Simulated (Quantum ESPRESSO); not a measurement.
# Angle-resolved view of monolayer ScCl, part 5 of 12

Aim: the bands that angle-resolved photoemission would see on monolayer ScCl, and the vacuum level.

Quantum ESPRESSO 7.5; DFT, PBEsol, plane waves, ultrasoft GBRV pseudopotentials, scalar-relativistic.

So far, work function, upper face (eV): step 5 (planar potential and vacuum level) 4.49.

## 6. Projected DOS and spectra (continued)

The intensity has structure finer than the step of the table below, so its rows give means over 2 eV, whole bins alone (the curve runs from -30.0 to 1.43 eV). Peaks (eV: height): Cl K-beta -5.1: 99.8; Cl K-beta, E along x -4.4: 88.9; Cl K-beta, E along y -4.4: 88.9; Cl K-beta, E along z -5.1: 166; Cl L2,3 -16.5: 99.8.

Shapes are the site's partial DOS without matrix elements, which overweights lines from ligand s bands. Table of intensity by emission energy less the core level's binding energy, zero at the Fermi level; means over each step; values in % of the unpolarised maximum:

```tsv
emission energy less the core level's binding energy (eV)	Cl K-beta	Cl K-beta, E along x	Cl K-beta, E along y	Cl K-beta, E along z	Cl L2,3	Sc L-alpha
-28	0.439	0.431	0.431	0.457	0.171	0.385
-26	0.0902	0.0902	0.0902	0.0902	0.0119	0.0164
-24	0.0792	0.0785	0.0785	0.0805	0.0172	0.0127
-22	0.0941	0.0931	0.0931	0.0957	0.0322	0.0164
-20	0.120	0.118	0.118	0.122	0.0851	0.0284
-18	0.170	0.163	0.163	0.185	2.23	0.211
-16	0.264	0.240	0.240	0.311	30.2	2.71
-14	0.336	0.334	0.334	0.340	0.174	0.0652
-12	0.567	0.567	0.567	0.566	0.0477	0.0544
-10	1.19	1.20	1.20	1.16	0.0236	0.0865
-8	4.62	5.02	5.02	3.82	0.0187	0.266
-6	58.2	53.0	53.0	68.5	0.835	9.71
-4	50.7	55.6	55.6	41.0	0.381	9.26
-2	5.64	4.98	4.98	6.91	0.0689	4.84
0	2.73	2.24	2.24	3.44	0.0307	36.2
```

Sums over each group's atoms; left-over states aren't shared out by site. Site centres, by row:

```tsv
group	element	shell	occupied states	centre of occupied part (eV)	centre up to the window's top (eV)
layer 1	Cl	3s	1.679	-16.16	-15.93
layer 1	Cl	3p	5.198	-5.069	-4.75
layer 2	Sc	4s	0.3878	-6.24	-5.628
layer 2	Sc	3p	5.912	-28.05	-28.05
layer 2	Sc	4p	1.048	-6.888	-5.925
layer 2	Sc	3d	1.667	-2.65	0.5436
layer 3	Sc	4s	0.3878	-6.24	-5.628
layer 3	Sc	3p	5.912	-28.05	-28.05
layer 3	Sc	4p	1.048	-6.888	-5.925
layer 3	Sc	3d	1.667	-2.65	0.5436
other layers	Cl	3s	1.679	-16.16	-15.93
other layers	Cl	3p	5.198	-5.069	-4.75
```

The spectra weight each projected shell by its atomic cross section (Dirac–Hartree–Slater) and angular factor, for linear light with the analyser at 54.7° from the polarisation. Broadening, on top of any smearing of the DOS itself: a Gaussian of 0.2 eV and a Lorentzian of 0.05 eV plus 0 times the binding energy (full widths), Fermi edge at 300 K. Each atom is damped by exp[−depth/(λ cos θ)], θ = 0° from the normal, λ from the universal curve. Curves are cut 10 eV under the photon energy, above any shell that the free atom's threshold puts out of reach, or at the lower edge of the window: 11.2 eV at 21.2 eV, 30 eV at 60 eV, 30 eV at 1486.7 eV, 30 eV at 5950 eV and 30 eV at 9251.7 eV. Dipole terms alone, which is rough above 3 keV; no background, satellites or final-state effects.

Share of each shell in the spectrum's area (%), by photon energy:

```tsv
shell	21.2 eV	60 eV	1486.7 eV	5950 eV	9251.7 eV
Cl 3s	0.0	9.7	16.2	34.6	42.5
Cl 3p	74.8	26.4	15.3	9.5	7.8
Sc 4s	0.1	0.4	0.6	1.5	2.0
Sc 3p	0.0	21.6	66.8	53.9	47.4
Sc 3d	24.9	41.5	0.7	0.1	0.1
```

At the Fermi level the DOS is 9.15 states/eV a cell, and on the broadened curves Sc 3d holds 79 % of the total there.

## 7. Bands by layer

The bands are solved at chosen points on the fixed potential, and their plane-wave coefficients give each state's share by layer.

Input file bands.in:

```
&control
  calculation = 'bands'
  prefix = 'pes'
  outdir = './tmp'
  pseudo_dir = './pp'
  verbosity = 'high'
/
&system
  ibrav = 0
  nat = 4
  ntyp = 2
  ecutwfc = 40.0
  ecutrho = 200.0
  occupations = 'smearing'
  nbnd = 26
  smearing = 'fd'
  degauss = 0.00147
/
&electrons
  conv_thr = 2.4e-08
  mixing_beta = 0.3
  electron_maxstep = 120
  mixing_mode = 'local-TF'
  diago_full_acc = .true.
/
ATOMIC_SPECIES
Cl 35.4500 cl_pbesol_v1.4.uspp.F.UPF
Sc 44.9559 sc_pbesol_v1.uspp.F.UPF
CELL_PARAMETERS angstrom
 3.410542070 -0.000000000 0.000000000
 -1.705271030 2.953616070 0.000000000
 0.000000000 0.000000000 20.801412000
ATOMIC_POSITIONS crystal
Cl 0.333333330 0.666666670 0.637099900
Sc 0.000000000 0.000000000 0.560257410
Sc 0.666666670 0.333333330 0.439742590
Cl 0.333333330 0.666666670 0.362900100
K_POINTS crystal
48
 0.33333333 0.33333333 0.00000000 1
 0.31666667 0.31666667 0.00000000 1
 0.30000000 0.30000000 0.00000000 1
 0.28333333 0.28333333 0.00000000 1
 0.26666667 0.26666667 0.00000000 1
 0.25000000 0.25000000 0.00000000 1
 ! [... 40 more points ...]
 0.36666667 0.26666667 0.00000000 1
 0.35000000 0.30000000 0.00000000 1
```

Started as:

```sh
$ OMP_NUM_THREADS=1 mpirun -n 4 pw.x -nk 4 -in bands.in > bands.out
```

Output:

```text
[banner, memory and clock lines left out]
Program PWSCF v.7.5 starts

          URL

     Atomic positions and unit cell read from directory:
     ./tmp/pes.save/

     Message from routine setup:
     using ibrav=0 with symmetry is DISCOURAGED, use correct ibrav instead

     G-vector sticks info

     bravais-lattice index     =            0
     lattice parameter (alat)  =       6.4450  a.u.
     unit-cell volume          =    1414.0569 (a.u.)^3
     number of atoms/cell      =            4
     number of atomic types    =            2
     number of electrons       =        36.00
     number of Kohn-Sham states=           26
     kinetic-energy cutoff     =      40.0000  Ry
     charge density cutoff     =     200.0000  Ry
     Exchange-correlation= SLA  PW   PSX  PSC
                           (   1   4  10   8   0   0   0)

     celldm(1)=   6.444990  celldm(2)=   0.000000  celldm(3)=   0.000000
     celldm(4)=   0.000000  celldm(5)=   0.000000  celldm(6)=   0.000000

     crystal axes: (cart. coord. in units of alat)
               a(1) = (   1.000000  -0.000000   0.000000 )
               a(2) = (  -0.500000   0.866025   0.000000 )
               a(3) = (   0.000000   0.000000   6.099151 )

     reciprocal axes: (cart. coord. in units 2 pi/alat)
               b(1) = (  1.000000  0.577350 -0.000000 )
               b(2) = (  0.000000  1.154701 -0.000000 )
               b(3) = ( -0.000000 -0.000000  0.163957 )

     PseudoPot. # 1 for Cl read from file:
     ./pp/cl_pbesol_v1.4.uspp.F.UPF
     Pseudo is Ultrasoft + core correction, Zval =  7.0
     Generated by new atomic code, or converted to UPF format
     Using radial grid of  909 points,  6 beta functions with:
                l(1) =   0
                l(2) =   0
                l(3) =   1
                l(4) =   1
                l(5) =   2
                l(6) =   2
     Q(r) pseudized with  8 coefficients,  rinner =    1.300   1.300   1.300
                                                       1.300   1.300

     PseudoPot. # 2 for Sc read from file:
     ./pp/sc_pbesol_v1.uspp.F.UPF
     Pseudo is Ultrasoft + core correction, Zval = 11.0
     Generated by new atomic code, or converted to UPF format
     Using radial grid of  849 points,  6 beta functions with:
                l(1) =   0
                l(2) =   0
                l(3) =   1
                l(4) =   1
                l(5) =   2
                l(6) =   2
     Q(r) pseudized with  6 coefficients,  rinner =    1.200   1.200   1.200
                                                       1.200   1.200

     atomic species   valence    mass     pseudopotential
     Cl                7.00    35.45000     Cl( 1.00)
     Sc               11.00    44.95590     Sc( 1.00)

     12 Sym. Ops., with inversion, found ( 6 have fractional translation)

                                    s                        frac. trans.

      isym =  1     identity

 cryst.   s( 1) = (     1          0          0      )
                  (     0          1          0      )
                  (     0          0          1      )

 cart.    s( 1) = (  1.0000000 -0.0000000  0.0000000 )
                  (  0.0000000  1.0000000  0.0000000 )
                  (  0.0000000  0.0000000  1.0000000 )

      isym =  2     180 deg rotation - cart. axis [1,0,0]

 cryst.   s( 2) = (     1          0          0      )    f =(  0.3333333 )
                  (    -1         -1          0      )       ( -0.3333333 )
                  (     0          0         -1      )       (  0.0000000 )

 cart.    s( 2) = (  1.0000000 -0.0000000  0.0000000 )    f =(  0.5000000 )
                  (  0.0000000 -1.0000000  0.0000000 )       ( -0.2886751 )
                  (  0.0000000  0.0000000 -1.0000000 )       (  0.0000000 )

      isym =  3     120 deg rotation - cryst. axis [0,0,1]

 cryst.   s( 3) = (     0          1          0      )
                  (    -1         -1          0      )
                  (     0          0          1      )

 cart.    s( 3) = ( -0.5000000 -0.8660254  0.0000000 )
                  (  0.8660254 -0.5000000  0.0000000 )
                  (  0.0000000  0.0000000  1.0000000 )

      isym =  4     120 deg rotation - cryst. axis [0,0,-1]

 cryst.   s( 4) = (    -1         -1          0      )
                  (     1          0          0      )
                  (     0          0          1      )

 cart.    s( 4) = ( -0.5000000  0.8660254  0.0000000 )
                  ( -0.8660254 -0.5000000  0.0000000 )
                  (  0.0000000  0.0000000  1.0000000 )

      isym =  5     180 deg rotation - cryst. axis [0,1,0]

 cryst.   s( 5) = (    -1         -1          0      )    f =(  0.3333333 )
                  (     0          1          0      )       ( -0.3333333 )
                  (     0          0         -1      )       (  0.0000000 )

 cart.    s( 5) = ( -0.5000000 -0.8660254  0.0000000 )    f =(  0.5000000 )
                  ( -0.8660254  0.5000000  0.0000000 )       ( -0.2886751 )
                  (  0.0000000  0.0000000 -1.0000000 )       (  0.0000000 )

      isym =  6     180 deg rotation - cryst. axis [1,1,0]

 cryst.   s( 6) = (     0          1          0      )    f =(  0.3333333 )
                  (     1          0          0      )       ( -0.3333333 )
                  (     0          0         -1      )       (  0.0000000 )

 cart.    s( 6) = ( -0.5000000  0.8660254  0.0000000 )    f =(  0.5000000 )
                  (  0.8660254  0.5000000  0.0000000 )       ( -0.2886751 )
                  (  0.0000000  0.0000000 -1.0000000 )       (  0.0000000 )

      isym =  7     inversion

 cryst.   s( 7) = (    -1          0          0      )    f =(  0.3333333 )
                  (     0         -1          0      )       ( -0.3333333 )
                  (     0          0         -1      )       (  0.0000000 )

 cart.    s( 7) = ( -1.0000000  0.0000000  0.0000000 )    f =(  0.5000000 )
                  (  0.0000000 -1.0000000  0.0000000 )       ( -0.2886751 )
                  (  0.0000000  0.0000000 -1.0000000 )       (  0.0000000 )

      isym =  8     inv. 180 deg rotation - cart. axis [1,0,0]

 cryst.   s( 8) = (    -1          0          0      )
                  (     1          1          0      )
                  (     0          0          1      )

 cart.    s( 8) = ( -1.0000000  0.0000000  0.0000000 )
                  (  0.0000000  1.0000000  0.0000000 )
                  (  0.0000000  0.0000000  1.0000000 )

      isym =  9     inv. 120 deg rotation - cryst. axis [0,0,1]

 cryst.   s( 9) = (     0         -1          0      )    f =(  0.3333333 )
                  (     1          1          0      )       ( -0.3333333 )
[...]
k(    3) = (   0.3000000   0.5196152   0.0000000), wk =   0.0416667
        k(    4) = (   0.2833333   0.4907477   0.0000000), wk =   0.0416667
        k(    5) = (   0.2666667   0.4618802   0.0000000), wk =   0.0416667
        k(    6) = (   0.2500000   0.4330127   0.0000000), wk =   0.0416667
        k(    7) = (   0.2333333   0.4041452   0.0000000), wk =   0.0416667
        k(    8) = (   0.2166667   0.3752777   0.0000000), wk =   0.0416667
        k(    9) = (   0.2000000   0.3464102   0.0000000), wk =   0.0416667
        k(   10) = (   0.1833333   0.3175426   0.0000000), wk =   0.0416667
        k(   11) = (   0.1666667   0.2886751   0.0000000), wk =   0.0416667
        k(   12) = (   0.1500000   0.2598076   0.0000000), wk =   0.0416667
        k(   13) = (   0.1333333   0.2309401   0.0000000), wk =   0.0416667
        k(   14) = (   0.1166667   0.2020726   0.0000000), wk =   0.0416667
        k(   15) = (   0.1000000   0.1732051   0.0000000), wk =   0.0416667
        k(   16) = (   0.0833333   0.1443376   0.0000000), wk =   0.0416667
[...]
cryst. coord.
[...]
k(   41) = (   0.4666667   0.0666667   0.0000000), wk =   0.0416667
        k(   42) = (   0.4500000   0.1000000   0.0000000), wk =   0.0416667
        k(   43) = (   0.4333333   0.1333333   0.0000000), wk =   0.0416667
        k(   44) = (   0.4166667   0.1666667   0.0000000), wk =   0.0416667
        k(   45) = (   0.4000000   0.2000000   0.0000000), wk =   0.0416667
        k(   46) = (   0.3833333   0.2333333   0.0000000), wk =   0.0416667
        k(   47) = (   0.3666667   0.2666667   0.0000000), wk =   0.0416667
        k(   48) = (   0.3500000   0.3000000   0.0000000), wk =   0.0416667

     Dense  grid:    67707 G-vectors     FFT dimensions: (  30,  30, 180)

     Smooth grid:    48129 G-vectors     FFT dimensions: (  27,  27, 160)

     Dynamical RAM for                 wfc:       2.40 MB

     Dynamical RAM for     wfc (w. buffer):       2.40 MB

     Dynamical RAM for           str. fact:       2.07 MB

     Dynamical RAM for           local pot:       0.00 MB

     Dynamical RAM for          nlocal pot:       6.64 MB

     Dynamical RAM for                qrad:       2.27 MB

     Dynamical RAM for          rho,v,vnew:       6.81 MB

     Dynamical RAM for           G-vectors:       4.24 MB

     Dynamical RAM for          h,s,v(r/c):       0.12 MB

     Dynamical RAM for          <psi|beta>:       0.03 MB

     Dynamical RAM for                 psi:       4.79 MB

     Dynamical RAM for                hpsi:       4.79 MB

     Dynamical RAM for                spsi:       4.79 MB

     Dynamical RAM for      wfcinit/wfcrot:       4.81 MB

     Dynamical RAM for           addusdens:      49.33 MB

     Check: negative core charge=   -0.000002

     The potential is recalculated from file :
     ./tmp/pes.save/charge-density

     negative rho (up, down):  2.920E-02 0.000E+00
     Starting wfcs are   34 randomized atomic wfcs

     Band Structure Calculation
     Davidson diagonalization with overlap

     Computing kpt #:     1  of    12 on this pool

     Computing kpt #:     2  of    12 on this pool

     Computing kpt #:     3  of    12 on this pool

     Computing kpt #:     4  of    12 on this pool

     Computing kpt #:     5  of    12 on this pool

     Computing kpt #:     6  of    12 on this pool

     Computing kpt #:     7  of    12 on this pool

     Computing kpt #:     8  of    12 on this pool

     Computing kpt #:     9  of    12 on this pool

     Computing kpt #:    10  of    12 on this pool

     Computing kpt #:    11  of    12 on this pool

     Computing kpt #:    12  of    12 on this pool

     ethr =  6.67E-11,  avg # of iterations = 54.0

     End of band structure calculation

          k = 0.3333 0.5774 0.0000 (  6024 PWs)   bands (ev):

   -48.5106 -48.5106 -27.3867 -27.3616 -27.3616 -27.3062 -27.2005 -27.2005
   -15.5561 -15.5544  -5.1079  -5.1079  -4.8127  -4.8127  -4.1592  -4.1194
     0.4012   0.7355   0.7355   3.0504   3.0504   3.2816   3.8288   3.8288
     4.1375   5.0090

          k = 0.3167 0.5485 0.0000 (  6036 PWs)   bands (ev):

   -48.5119 -48.5096 -27.3897 -27.3648 -27.3571 -27.3021 -27.2053 -27.1959
   -15.5587 -15.5571  -5.1474  -5.1404  -4.7701  -4.7512  -4.1618  -4.1222
     0.3899   0.7184   0.7521   3.0089   3.0374   3.2830   3.8121   3.8896
     4.1506   4.9856

          k = 0.3000 0.5196 0.0000 (  6010 PWs)   bands (ev):

   -48.5135 -48.5087 -27.3943 -27.3713 -27.3485 -27.2924 -27.2107 -27.1913
   -15.5672 -15.5658  -5.2055  -5.2020  -4.6659  -4.6377  -4.1704  -4.1306
     0.3489   0.7133   0.7632   2.9421   3.0015   3.2470   3.7798   4.0193
     4.1925   4.9212

          k = 0.2833 0.4907 0.0000 (  6016 PWs)   bands (ev):

   -48.5154 -48.5080 -27.3972 -27.3777 -27.3391 -27.2800 -27.2163 -27.1867
   -15.5821 -15.5811  -5.2505  -5.2459  -4.5408  -4.5080  -4.1864  -4.1445
     0.2746   0.7278   0.7679   2.8813   2.9513   3.1854   3.7246   4.1616
     4.2530   4.8282

          k = 0.2667 0.4619 0.0000 (  6004 PWs)   bands (ev):

   -48.5177 -48.5076 -27.3972 -27.3821 -27.3304 -27.2667 -27.2216 -27.1824
   -15.6038 -15.6032  -5.2730  -5.2585  -4.4074  -4.3755  -4.2109  -4.1614
     0.1741   0.7604   0.7664   2.8308   2.8958   3.1184   3.6519   4.2734
     4.3094   4.7217

          k = 0.2500 0.4330 0.0000 (  6004 PWs)   bands (ev):

   -48.5202 -48.5074 -27.3942 -27.3838 -27.3230 -27.2531 -27.2261 -27.1784
[...]
4.3399   4.6176

          k = 0.2333 0.4041 0.0000 (  6011 PWs)   bands (ev):

[...]
4.3296   4.5245

          k = 0.2167 0.3753 0.0000 (  6023 PWs)   bands (ev):

[...]
4.2727   4.4294

          k = 0.2000 0.3464 0.0000 (  6031 PWs)   bands (ev):

[...]
4.1851   4.3207

          k = 0.1833 0.3175 0.0000 (  6039 PWs)   bands (ev):

[...]
4.0848   4.2279

          k = 0.1667 0.2887 0.0000 (  6053 PWs)   bands (ev):

[...]
3.9382   4.1817

          k = 0.1500 0.2598 0.0000 (  6067 PWs)   bands (ev):

[...]
3.7731   4.1622

          k = 0.1333 0.2309 0.0000 (  6075 PWs)   bands (ev):

[...]
3.6126   4.1538

          k = 0.1167 0.2021 0.0000 (  6083 PWs)   bands (ev):

[...]
3.4918   4.1493

          k = 0.1000 0.1732 0.0000 (  6101 PWs)   bands (ev):

[...]
k = 0.0833 0.1443 0.0000 (  6091 PWs)   bands (ev):

[...]
k = 0.4667 0.3464 0.0000 (  6012 PWs)   bands (ev):

[...]
4.3879   4.5531

          k = 0.4500 0.3753 0.0000 (  6010 PWs)   bands (ev):

[...]
4.3675   4.5766

          k = 0.4333 0.4041 0.0000 (  6014 PWs)   bands (ev):

[...]
4.3370   4.6136

          k = 0.4167 0.4330 0.0000 (  6004 PWs)   bands (ev):

[...]
4.2975   4.6700

          k = 0.4000 0.4619 0.0000 (  6010 PWs)   bands (ev):

[...]
4.2530   4.7462

          k = 0.3833 0.4907 0.0000 (  6026 PWs)   bands (ev):

[...]
-15.5736 -15.5728  -5.3309  -5.3296  -4.4773  -4.4573  -4.1734  -4.1397
     0.3546   0.6700   0.7502   2.6285   2.9836   3.5445   3.8997   4.0065
     4.2092   4.8351

          k = 0.3667 0.5196 0.0000 (  6034 PWs)   bands (ev):

   -48.5131 -48.5088 -27.3986 -27.3727 -27.3456 -27.2915 -27.2086 -27.1933
   -15.5646 -15.5633  -5.2399  -5.2338  -4.6372  -4.6147  -4.1668  -4.1292
     0.3766   0.6930   0.7573   2.8170   3.0127   3.4216   3.8709   3.9214
     4.1725   4.9215

          k = 0.3500 0.5485 0.0000 (  6036 PWs)   bands (ev):

   -48.5118 -48.5096 -27.3905 -27.3647 -27.3568 -27.3020 -27.2048 -27.1964
   -15.5584 -15.5568  -5.1540  -5.1461  -4.7643  -4.7467  -4.1613  -4.1220
     0.3937   0.7153   0.7515   2.9800   3.0392   3.3211   3.8462   3.8520
     4.1474   4.9855

     XML data file, pseudopotentials, collected wavefunctions

                                        0.00s GPU  (     575 calls)
```

Elapsed: 27 s, on 4 MPI ranks of Intel Xeon 6975P-C (Granite Rapids), shared host.

A(k,E), total over k along the path and E. Zero: Fermi level.

Ten even steps from '_' (0.0 eV⁻¹) to '@' (5.8 eV⁻¹), each cell a mean:
```
**++--::..--++++::::::::..::::::::::==##@@**::..::==++******
++==----------==****++======++**######==..__________..::==++
==++**########******##%%%%%%##**++==--::::::::::::::::--====
________....::==++++**%%%%%%##**++==--..__________..::::____
________________::::::......::::::....::::::::::::::________
__________..::::..______________..::::::..__________________
++++++++====--::::::::::::::::::::::::--======----====++++++
------..________________________________..::--========------
______..::::__________________________..::::..______________
____________::::::..__________..::::::..____________________
__________________..::::::::::..____________________________
____________________________________________________________
____________________________________________________________
____________________..::--::....____________________________
____________..--++**%%@@%%@@@@**++++==--::......____________
..____..--++==::--++::______..==--....::--==++++++++::......
++**%%@@%%==--====..____________--==::--==++++++++**@@@@**++
**++--..::++%%**==--::::::::::--==**%%==::..__________::++**
++++++++++::____..::----------::..____--==::..____..::==++++
________________________________________..--==++++==--..____
____________________________________________________________
____________________________________________________________
```
Columns: k along the path (Å⁻¹) from 0 to 2.91; rows upwards: E (eV) from -7.7 to 3.24.

A(k,E), top over k along the path and E. Zero: Fermi level.

Ten even steps from '0' (0.01 eV⁻¹) to '9' (2.77 eV⁻¹), each cell a mean:
```
221001221111111111234210012222
221111123322222333310000000112
223333322333333321111110111122
000000112223333222100000001100
000000000100000110011111110000
000000010000000000100000000000
111111101111111111111111111111
000000000000000000000011110000
000000000000000000000000000000
000000000000000000000000000000
000000000000000000000000000000
000000000000000000000000000000
000000000000000000000000000000
000000000012321100000000000000
000000135689899655432111000000
100135423520001431123455552101
558984344100000034234555569965
653125864322112346841100001256
555552001223332210034210012455
000000000000000000001355543100
000000000000000000000000000000
000000000000000000000000000000
```
Columns: k along the path (Å⁻¹) from 0 to 2.91; rows upwards: E (eV) from -7.7 to 3.24.

(Continued in part 6 of 12.)

[Logs are printed without paths, hosts, clocks, repeated set-up lines and the standing remarks that a program may print on its own settings, such as how far it seeks lower states.]

[Hosts, paths, dates, database ids (printed as entryN), source tags and the programs' standing remarks are cut or masked in the printed files.]

[Maps of the electrostatic potential energy from the unnamed code leave out the sawtooth potential of an applied field or a dipole correction, so their vacuum need not be flat; work functions include it.]
